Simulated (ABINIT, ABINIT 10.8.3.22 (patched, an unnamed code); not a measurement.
**BaLiF3 (Pm-3m): changed settings of a GW run in ABINIT**

A base run on BaLiF3 (Pm-3m), then changed inputs.

Program: ABINIT 10.8.3.22 (patched build). Level of theory: LDA and many-body steps on it, plane waves. Results are calculated unless marked as measured.

Most raw output is cut from this account.

## 1. The starting structure

Symmetry: Pm-3m, No. 221, cubic system. Conventional cell: a = 3.989 Å, b = 3.989 Å, c = 3.989 Å, α = 90.00°, β = 90.00°, γ = 90.00°. Nearest to Ba lie 12 F at 2.82 Å. Nearest to Li lie 6 F at 1.99 Å. Nearest to F lie 2 Li at 1.99 Å and 4 Ba at 2.82 Å. Farther neighbours and most contacts between anions are not listed.

The cell and positions are those that the Materials Project relaxed with its own functionals (PBE, PBE+U or r2SCAN), kept fixed. Spin-orbit coupling is left out unless a step names it.

## 2. Screening, 2×2×2 mesh, 59 bands, screening to 114.3 eV

This step: ABINIT 10.8.3.22 (patched build); RPA screening on LDA, plane waves, norm-conserving pseudopotentials.

The RPA dielectric matrix is built and inverted for each q.

run.abi

```
acell 3*1.0 Angstrom
rprim 
  3.988581640000 0.000000000000 0.000000000000
  0.000000000000 3.988581640000 0.000000000000
  0.000000000000 0.000000000000 3.988581640000
ntypat 3
znucl 56 3 9
natom 5
typat 1 2 3 3 3
xred 
  0.000000000000 0.000000000000 0.000000000000
  0.500000000000 0.500000000000 0.500000000000
  0.000000000000 0.500000000000 0.500000000000
  0.500000000000 0.500000000000 0.000000000000
  0.500000000000 0.000000000000 0.500000000000
pp_dirpath "pseudos"
pseudos "Ba.upf, Li.upf, F.upf"
ecut 36
ngkpt 2 2 2
nshiftk 1
shiftk 0 0 0
kptopt 1
chksymbreak 0
istwfk *1
occopt 1
irdwfk 1
optdriver 3
nband 59
ecuteps 4.2
inclvkb 2
awtr 1
symchi 1
indata_prefix "in"
outdata_prefix "out"
tmpdata_prefix "tmp"
```

The run is started by

```bash
> abinit run.abi > log
```

Run time: 23 s. Hardware: 1 MPI rank of Arm Neoverse V1, shared host; peak memory 0.19 GiB.

This step gave:

```yaml
eps_infinity_with_local_fields_on_this_mesh_along_the_program_s_q_direction: 2.675
the_same_without_local_fields: 2.889
plasma_frequency: 27.18 eV
plane_waves_in_the_screening_matrix: 179
```

Local fields lower ε∞ by 7 %. On a Γ-centred mesh this coarse the value itself is usually too large, while a short band sum pulls it down.

## 3. Base

The self-energy is evaluated for the states that the input lists, and the levels follow from it, in one-shot runs by the linearised quasiparticle equation.

This step: G0W0 on LDA, plane waves, norm-conserving pseudopotentials.

Changes to run.abi since step 2:

```diff
@@ -26,8 +26,15 @@
 irdwfk 1
-optdriver 3
+optdriver 4
 nband 59
+gwcalctyp 0
+ecutsigx 36
+symsigma 1
+nkptgw 1
+kptgw 
+  0.0000000000 0.0000000000 0.0000000000
+bdgw 
+  15 19
 ecuteps 4.2
-inclvkb 2
-awtr 1
-symchi 1
+irdscr 1
+ppmodel 1
 indata_prefix "in"
```

The run is started by

```bash
> abinit run.abi > log
```

Elapsed: 6.6 s, on 1 MPI rank; peak memory 0.22 GiB.

Numbers from this step:

- G0W0 gap on the points computed: 9.998 eV
- starting gap on the mesh: 6.550 eV
- k of the valence top: 0, 0, 0
- k of the conduction bottom: 0, 0, 0
- Z at the valence top: 0.805
- Z at the conduction bottom: 0.879
- least direct G0W0 gap on the computed points: 9.998 eV

The gap on the mesh goes from 6.55 eV to 10.00 eV, a correction of +3.45 eV.

## 4. Broadening of the poles

Changes to run.abi since step 3:

```diff
@@ -39,2 +39,3 @@
 ppmodel 1
+zcut 1.0 eV
 indata_prefix "in"
```

The run is started by

```bash
> abinit run.abi > log
```

It took 6.3 s on 1 MPI rank; peak memory 0.22 GiB.

This step gave:

```yaml
g0w0_gap_on_the_points_computed: 9.998 eV
starting_gap_on_the_mesh: 6.550 eV
k_of_the_valence_top: 0, 0, 0
k_of_the_conduction_bottom: 0, 0, 0
z_at_the_valence_top: 0.805
z_at_the_conduction_bottom: 0.879
least_direct_g0w0_gap_on_the_computed_points: 9.998 eV
```

Against G0W0 in ABINIT (2×2×2 mesh, 59 bands, screening to 114.3 eV, Godby-Needs plasmon pole), the gap moves by +0.000 eV.

## 5. A keyword of another program

Changes to run.abi since step 4:

```diff
@@ -39,3 +39,3 @@
 ppmodel 1
-zcut 1.0 eV
+ecut_chi 100
 indata_prefix "in"
```

The run is started by

```bash
> abinit run.abi > log
```

Run time: 0.31 s. Hardware: 1 MPI rank; peak memory 0.05 GiB.

The run stopped with an error after 0.31 s.

The program's words: Found token: `ECUT_CHI` in the input file. This name is not one of the registered input variable names (see Action: check your input file. Perhaps you mistyped the input variable, or specified "img", although this was not permitted for this input variable.

The fault put into this input: a keyword of another program.

## 6. Side by side

Times are wall times on 1 MPI rank of Arm Neoverse V1, shared host, good to a factor of about two. A run's time includes the screening step that it read.

```
                    run   mesh  bands  screening cutoff (eV)  DFT gap (eV)  gap on the mesh (eV)  direct (eV)  ε∞ used  time
                   base  2×2×2     59                  114.3         6.550                 9.998        9.998     2.67  29 s
broadening of the poles  2×2×2     59                  114.3         6.550                 9.998        9.998     2.67  29 s
```

## 7. Outcome

```yaml
base: 9.998 eV
broadening_of_the_poles: 9.998 eV
known_limits: not at the basis limit; no spin-orbit coupling; coarse k mesh
```

In words: Broadening of the poles: no change against base (keys changed: zcut). Bands and cutoff are finite, so the gap is not at the basis limit. The miss can reach some tenths of an eV and take either sign; the mesh is an error of its own. In the G0W0 runs levels were corrected at 1 k point alone, so a gap called «on the mesh» is the least over those, and an edge elsewhere would be missed. The 2×2×2 mesh is coarse for this cell, which bears on the long-range parts of exchange and screening. This is the ideal cubic cell; many perovskites, halides above all, are cubic only on average, and local tilts or off-centring can widen the gap. The many-body steps are scalar-relativistic: spin-orbit coupling is not in them.

[Paths, hosts, dates, memory and timing lines, banners, echoed tables and standing remarks are left out of the program output.]

[Logs are printed without paths, hosts, clocks, repeated set-up lines and the standing remarks that a program may print on its own settings, such as how far it seeks lower states.]

[Runs of the session that timed out or met a known fault of the program may be left out.]

[Hosts, paths, dates, database ids (printed as entryN), source tags and the programs' standing remarks are cut or masked in the printed files.]

[G0W0 gaps are taken among the corrected bands and points alone; a level outside them can change the order at an edge.]

[Where the unnamed code stands beside ABINIT at settings called matched, ABINIT's density can come from a denser mesh and the files from another edition; pairs whose starting gaps differed by over 0.03 eV were left out, so agreement reads better than it is.]
